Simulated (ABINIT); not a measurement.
# Quasiparticle gap of NaHO (P2_1/m) in ABINIT

How does a plane-wave GW calculation on NaHO (P2_1/m) run from the first input to the gap?

Program: ABINIT 10.8.3. Level of theory: LDA and many-body steps on it, plane waves. Results are calculated unless marked as measured.

Report form: the programs' logs are mostly left out.

**1. The structure**

Symmetry: P2_1/m, No. 11, monoclinic system. Conventional cell: a = 3.378 Å, b = 3.372 Å, c = 5.607 Å, α = 90.00°, β = 106.10°, γ = 90.00°. Nearest to Na lie 5 O at 2.27 to 2.42 Å. Nearest to H lie 1 O at 0.97 Å. Nearest to O lie 1 H at 0.97 Å and 5 Na at 2.27 to 2.42 Å. Farther neighbours and most contacts between anions are not listed.

As a file:

```cif
data_structure
_symmetry_space_group_name_H-M 'P 1'
_symmetry_Int_Tables_number 1
_cell_length_a 3.3779
_cell_length_b 3.3721
_cell_length_c 5.6069
_cell_angle_alpha 90.000
_cell_angle_beta 106.103
_cell_angle_gamma 90.000
_cell_volume 61.36
loop_
_atom_site_label
_atom_site_type_symbol
_atom_site_fract_x
_atom_site_fract_y
_atom_site_fract_z
_atom_site_occupancy
Na1 Na 0.66703 0.25000 0.81837 1
Na2 Na 0.33297 0.75000 0.18163 1
H3 H 0.95947 0.25000 0.41906 1
H4 H 0.04053 0.75000 0.58094 1
O5 O 0.14623 0.75000 0.75947 1
O6 O 0.85377 0.25000 0.24053 1
```

The cell and positions are those that the Materials Project relaxed with its own functionals (PBE, PBE+U or r2SCAN), kept fixed.

**2. Ground state**

This step: ABINIT 10.8.3; DFT, LDA, plane waves, norm-conserving pseudopotentials.

The ground-state density comes first.

run.abi reads:

```
acell 3*1.0 Angstrom
rprim 
  3.377892849400 0.000000000000 0.000000000000
  0.000000000000 3.372063600000 0.000000000000
  -1.555168605400 0.000000000000 5.386956247000
ntypat 3
znucl 11 1 8
natom 6
typat 1 1 2 2 3 3
xred 
  0.667027160000 0.250000000000 0.818371550000
  0.332972840000 0.750000000000 0.181628450000
  0.959471820000 0.250000000000 0.419055050000
  0.040528180000 0.750000000000 0.580944950000
  0.146226840000 0.750000000000 0.759474810000
  0.853773160000 0.250000000000 0.240525190000
pp_dirpath "pseudos"
pseudos "Na.upf, H.upf, O.upf"
ecut 38
ngkpt 6 6 4
nshiftk 1
shiftk 0 0 0
kptopt 1
chksymbreak 0
nband 23
occopt 1
tolvrs 1e-10
nstep 60
prtwf 0
optforces 0
optstress 0
indata_prefix "in"
outdata_prefix "out"
tmpdata_prefix "tmp"
```

On the command line:

```
$ OMP_NUM_THREADS=1 mpirun -n 8 abinit run.abi > log
```

The job ended after 56 s (8 MPI ranks of Arm Neoverse N1, shared host; peak memory 0.66 GiB; 7.4 min of CPU time).

This step gave:

```yaml
total_energy: -3415.8150 eV
gap: 2.933 eV
k_of_the_valence_top: 0, 0, 0
k_of_the_conduction_bottom: 0, 0, 0
least_direct_gap: 2.933 eV
```

The gap is direct, at Γ.

**3. Bands along the symmetry lines**

Levels along a band path, at the cheap level, show where the edges lie and whether the meshes to come will hold them.

run.abi reads:

```
acell 3*1.0 Angstrom
rprim 
  3.377892849400 0.000000000000 0.000000000000
  0.000000000000 3.372063600000 0.000000000000
  -1.555168605400 0.000000000000 5.386956247000
ntypat 3
znucl 11 1 8
natom 6
typat 1 1 2 2 3 3
xred 
  0.667027160000 0.250000000000 0.818371550000
  0.332972840000 0.750000000000 0.181628450000
  0.959471820000 0.250000000000 0.419055050000
  0.040528180000 0.750000000000 0.580944950000
  0.146226840000 0.750000000000 0.759474810000
  0.853773160000 0.250000000000 0.240525190000
pp_dirpath "pseudos"
pseudos "Na.upf, H.upf, O.upf"
ecut 38
iscf -2
irdden 1
kptopt 0
nkpt 81
kpt 
  0.00000000 0.00000000 0.00000000
  0.00000000 0.06250000 0.00000000
  0.00000000 0.12500000 0.00000000
  0.00000000 0.18750000 0.00000000
  0.00000000 0.25000000 0.00000000
  0.00000000 0.31250000 0.00000000
  0.00000000 0.37500000 0.00000000
  0.00000000 0.43750000 0.00000000
  0.00000000 0.50000000 0.00000000
  0.00000000 0.50000000 0.06250000
  0.00000000 0.50000000 0.12500000
  0.00000000 0.50000000 0.18750000
  0.00000000 0.50000000 0.25000000
  0.00000000 0.50000000 0.31250000
  0.00000000 0.50000000 0.37500000
  0.00000000 0.50000000 0.43750000
  0.00000000 0.50000000 0.50000000
  0.00000000 0.43750000 0.50000000
  0.00000000 0.37500000 0.50000000
  0.00000000 0.31250000 0.50000000
  0.00000000 0.25000000 0.50000000
  0.00000000 0.18750000 0.50000000
  0.00000000 0.12500000 0.50000000
  0.00000000 0.06250000 0.50000000
  0.00000000 0.00000000 0.50000000
  0.00000000 0.00000000 0.43750000
  0.00000000 0.00000000 0.37500000
  0.00000000 0.00000000 0.31250000
  0.00000000 0.00000000 0.25000000
  0.00000000 0.00000000 0.18750000
  0.00000000 0.00000000 0.12500000
  0.00000000 0.00000000 0.06250000
  0.00000000 0.00000000 0.00000000
  -0.06250000 0.00000000 0.06250000
  -0.12500000 0.00000000 0.12500000
  -0.18750000 0.00000000 0.18750000
  -0.25000000 0.00000000 0.25000000
  -0.31250000 0.00000000 0.31250000
  -0.37500000 0.00000000 0.37500000
  -0.43750000 0.00000000 0.43750000
  -0.50000000 0.00000000 0.50000000
  -0.50000000 0.06250000 0.50000000
  -0.50000000 0.12500000 0.50000000
  -0.50000000 0.18750000 0.50000000
  -0.50000000 0.25000000 0.50000000
  -0.50000000 0.31250000 0.50000000
  -0.50000000 0.37500000 0.50000000
  -0.50000000 0.43750000 0.50000000
  -0.50000000 0.50000000 0.50000000
  -0.43750000 0.50000000 0.43750000
  -0.37500000 0.50000000 0.37500000
  -0.31250000 0.50000000 0.31250000
  -0.25000000 0.50000000 0.25000000
  -0.18750000 0.50000000 0.18750000
  -0.12500000 0.50000000 0.12500000
  -0.06250000 0.50000000 0.06250000
  0.00000000 0.50000000 0.00000000
  -0.06250000 0.50000000 0.00000000
  -0.12500000 0.50000000 0.00000000
  -0.18750000 0.50000000 0.00000000
  -0.25000000 0.50000000 0.00000000
  -0.31250000 0.50000000 0.00000000
  -0.37500000 0.50000000 0.00000000
  -0.43750000 0.50000000 0.00000000
  -0.50000000 0.50000000 0.00000000
  -0.50000000 0.43750000 0.00000000
  -0.50000000 0.37500000 0.00000000
  -0.50000000 0.31250000 0.00000000
  -0.50000000 0.25000000 0.00000000
  -0.50000000 0.18750000 0.00000000
  -0.50000000 0.12500000 0.00000000
  -0.50000000 0.06250000 0.00000000
  -0.50000000 0.00000000 0.00000000
  -0.43750000 0.00000000 0.00000000
  -0.37500000 0.00000000 0.00000000
  -0.31250000 0.00000000 0.00000000
  -0.25000000 0.00000000 0.00000000
  -0.18750000 0.00000000 0.00000000
  -0.12500000 0.00000000 0.00000000
  -0.06250000 0.00000000 0.00000000
  0.00000000 0.00000000 0.00000000
istwfk *1
nband 23
nbdbuf 2
tolwfr 1e-08
nstep 40
prtwf 0
prtvol 0
indata_prefix "in"
outdata_prefix "out"
tmpdata_prefix "tmp"
```

Elapsed: 28 s, on 8 MPI ranks; peak memory 0.62 GiB.

Numbers from this step:

| Item | Value |
| --- | --- |
| gap | 2.933 eV |
| k of the valence top | 0, 0, 0 |
| k of the conduction bottom | 0, 0, 0 |
| least direct gap | 2.933 eV |

The gap is 2.933 eV, as in the run before at this level.

The electronic bands at the labelled points (eV, zero at the top of the highest filled band):

```
  point  band 13  band 14  band 15  band 16  band 17  band 18  band 19  band 20
      Γ    -0.52    -0.27    -0.21     0.00     2.93     8.52     8.80    10.86
halfway    -1.20    -1.04    -0.25    -0.21     4.31     8.79     8.99    10.55
      Z    -1.78    -1.78    -0.22    -0.22     6.60     6.60     9.66     9.66
halfway    -1.60    -1.60    -0.22    -0.22     6.45     6.45     9.62     9.62
      D    -1.42    -1.42    -0.22    -0.22     6.30     6.30     9.57     9.57
halfway    -0.93    -0.91    -0.37    -0.09     4.92     7.10     9.08    10.80
      B    -0.44    -0.37    -0.18    -0.03     4.11     6.53    10.02    10.30
halfway    -0.46    -0.38    -0.10    -0.07     3.44     7.41     9.49    10.58
      Γ    -0.52    -0.27    -0.21     0.00     2.93     8.52     8.80    10.86
halfway    -1.31    -0.79    -0.48    -0.04     4.34     8.01     9.35    10.05
      A    -2.02    -1.28    -0.42    -0.09     6.15     6.64     9.12    10.17
halfway    -1.74    -1.24    -0.86    -0.64     7.07     7.11     9.45    10.00
      E    -1.43    -1.43    -1.05    -1.05     8.32     8.32     8.72     8.72
halfway    -1.56    -1.56    -0.71    -0.71     7.10     7.10     9.86     9.86
      Z    -1.78    -1.78    -0.22    -0.22     6.60     6.60     9.66     9.66
halfway    -1.54    -1.54    -0.72    -0.72     7.08     7.08     9.75     9.75
     C2    -1.41    -1.41    -1.03    -1.03     8.27     8.27     8.47     8.47
halfway    -1.63    -1.34    -0.85    -0.64     7.06     7.13     9.29     9.83
     Y2    -1.86    -1.43    -0.41    -0.10     6.24     6.68     9.21    10.07
halfway    -1.23    -0.86    -0.47    -0.05     4.32     8.10     9.34     9.96
      Γ    -0.52    -0.27    -0.21     0.00     2.93     8.52     8.80    10.86
```

**4. Empty states on the mesh, 4×4×2 mesh, 98 bands**

The sums over transitions need many empty states on a uniform mesh; this step solves for them.

run.abi reads:

```
acell 3*1.0 Angstrom
rprim 
  3.377892849400 0.000000000000 0.000000000000
  0.000000000000 3.372063600000 0.000000000000
  -1.555168605400 0.000000000000 5.386956247000
ntypat 3
znucl 11 1 8
natom 6
typat 1 1 2 2 3 3
xred 
  0.667027160000 0.250000000000 0.818371550000
  0.332972840000 0.750000000000 0.181628450000
  0.959471820000 0.250000000000 0.419055050000
  0.040528180000 0.750000000000 0.580944950000
  0.146226840000 0.750000000000 0.759474810000
  0.853773160000 0.250000000000 0.240525190000
pp_dirpath "pseudos"
pseudos "Na.upf, H.upf, O.upf"
ecut 38
ngkpt 4 4 2
nshiftk 1
shiftk 0 0 0
kptopt 1
chksymbreak 0
iscf -2
irdden 1
istwfk *1
nband 98
nbdbuf 8
tolwfr 1e-09
nstep 60
prtvol 0
indata_prefix "in"
outdata_prefix "out"
tmpdata_prefix "tmp"
```

It took 66 s on 8 MPI ranks; peak memory 0.64 GiB; 8.8 min of CPU time.

Numbers from this step:

| Property | Result |
| --- | --- |
| gap | 2.933 eV |
| k of the valence top | 0, 0, 0 |
| k of the conduction bottom | 0, 0, 0 |
| least direct gap | 2.933 eV |
| k points computed | 18 |
| lowest point of the top converged band, above the valence top | 60.2553 eV |

On this mesh the gap is 2.933 eV.

**5. Screening, 4×4×2 mesh, 90 bands, screening to 130.6 eV**

The RPA dielectric matrix is built and inverted for each q.

This step: RPA screening on LDA, plane waves, norm-conserving pseudopotentials.

run.abi, as its differences from that of step 4:

```diff
@@ -24,10 +24,11 @@
 chksymbreak 0
-iscf -2
-irdden 1
 istwfk *1
-nband 98
-nbdbuf 8
-tolwfr 1e-09
-nstep 60
-prtvol 0
+occopt 1
+irdwfk 1
+optdriver 3
+nband 90
+ecuteps 4.8
+inclvkb 2
+awtr 1
+symchi 1
 indata_prefix "in"
```

Wall time 1.9 min (8 MPI ranks); peak memory 2.4 GiB; 15 min of CPU time.

This step gave:

```yaml
eps_infinity_with_local_fields_on_this_mesh_along_the_program_s_q_direction: 2.395
the_same_without_local_fields: 2.635
plasma_frequency: 26.82 eV
plane_waves_in_the_screening_matrix: 201
```

Local fields lower ε∞ by 9 %. On a Γ-centred mesh this coarse the value itself is usually too large, while a short band sum pulls it down.

**6. Self-energy, 4×4×2 mesh, 90 bands, screening to 130.6 eV**

The self-energy is evaluated for the states that the input lists, and the levels follow from it, in one-shot runs by the linearised quasiparticle equation.

This step: G0W0 on LDA, plane waves, norm-conserving pseudopotentials.

run.abi, as its differences from that of step 5:

```diff
@@ -27,8 +27,15 @@
 irdwfk 1
-optdriver 3
+optdriver 4
 nband 90
+gwcalctyp 0
+ecutsigx 38
+symsigma 1
+nkptgw 1
+kptgw 
+  0.0000000000 0.0000000000 0.0000000000
+bdgw 
+  15 18
 ecuteps 4.8
-inclvkb 2
-awtr 1
-symchi 1
+irdscr 1
+ppmodel 1
 indata_prefix "in"
```

Elapsed: 8.4 s, on 8 MPI ranks; peak memory 1.4 GiB; 66 s of CPU time.

This step gave:

```yaml
g0w0_gap_on_the_points_computed: 5.819 eV
starting_gap_on_the_mesh: 2.933 eV
k_of_the_valence_top: 0, 0, 0
k_of_the_conduction_bottom: 0, 0, 0
z_at_the_valence_top: 0.792
z_at_the_conduction_bottom: 0.867
least_direct_g0w0_gap_on_the_computed_points: 5.819 eV
```

The gap on the mesh goes from 2.93 eV to 5.82 eV, a correction of +2.89 eV.

Limits: finite bands, cutoff and mesh; coarse k mesh. v1 is the top filled band, c1 the lowest empty one. Levels before and after the correction, in eV, zero at the valence-band top of each column:

```
           conduction bottom  valence top
Kohn-Sham               2.93         0.00
     G0W0               5.82         0.00
```

```
           level  energy (eV)
Kohn-Sham   Γ v2       -0.211
Kohn-Sham   Γ v1        0.000
Kohn-Sham   Γ c1        2.933
Kohn-Sham   Γ c2        8.523
     G0W0   Γ v2       -0.305
     G0W0   Γ v1        0.000
     G0W0   Γ c1        5.819
     G0W0   Γ c2       11.749
```

**7. Where the time went**

Times are wall times on 8 MPI ranks of Arm Neoverse N1, shared host, good to a factor of about two.

```
                          step     time  share  memory (GiB)
                  ground state     56 s   20 %          0.66
bands along the symmetry lines     28 s   10 %          0.62
      empty states on the mesh     66 s   24 %          0.64
                     screening  1.9 min   42 %           2.4
                   self-energy    8.4 s    3 %           1.4
```

**8. Results**

| Item | Value |
| --- | --- |
| LDA gap | 2.93 eV, direct |
| G0W0 gap on the mesh | 5.82 eV |
| GW settings | 4×4×2 mesh, 90 bands, screening to 130.6 eV, Godby-Needs plasmon pole |
| known limits | not at the basis limit; coarse k mesh |

In words: G0W0 moves the gap on the mesh from 2.93 eV to 5.82 eV (+2.89 eV), with Z of 0.79 and 0.87 at the edges. Local fields lower the RPA ε∞ on this mesh from 2.64 to 2.39; a Γ-centred mesh this coarse tends to raise both, most where the direct gap is narrow, while a short band sum lowers them. Only 1 of the mesh's irreducible points was corrected, so a valley elsewhere could overtake. The dearest step here is «screening». Bands and cutoff are finite, so the gap is not at the basis limit. The miss can reach some tenths of an eV and take either sign; the mesh is an error of its own. In the G0W0 run levels were corrected at 1 k point alone, so a gap called «on the mesh» is the least over those, and an edge elsewhere would be missed. The 4×4×2 mesh is coarse for this cell, which bears on the long-range parts of exchange and screening.

[Paths, hosts, dates, memory and timing lines, banners, echoed tables and standing remarks are left out of the program output.]

[Logs are printed without paths, hosts, clocks, repeated set-up lines and the standing remarks that a program may print on its own settings, such as how far it seeks lower states.]

[Runs of the session that timed out or met a known fault of the program may be left out.]

[Hosts, paths, dates, database ids (printed as entryN), source tags and the programs' standing remarks are cut or masked in the printed files.]

[G0W0 gaps are taken among the corrected bands and points alone; a level outside them can change the order at an edge.]

[Where the unnamed code stands beside ABINIT at settings called matched, ABINIT's density can come from a denser mesh and the files from another edition; pairs whose starting gaps differed by over 0.03 eV were left out, so agreement reads better than it is.]
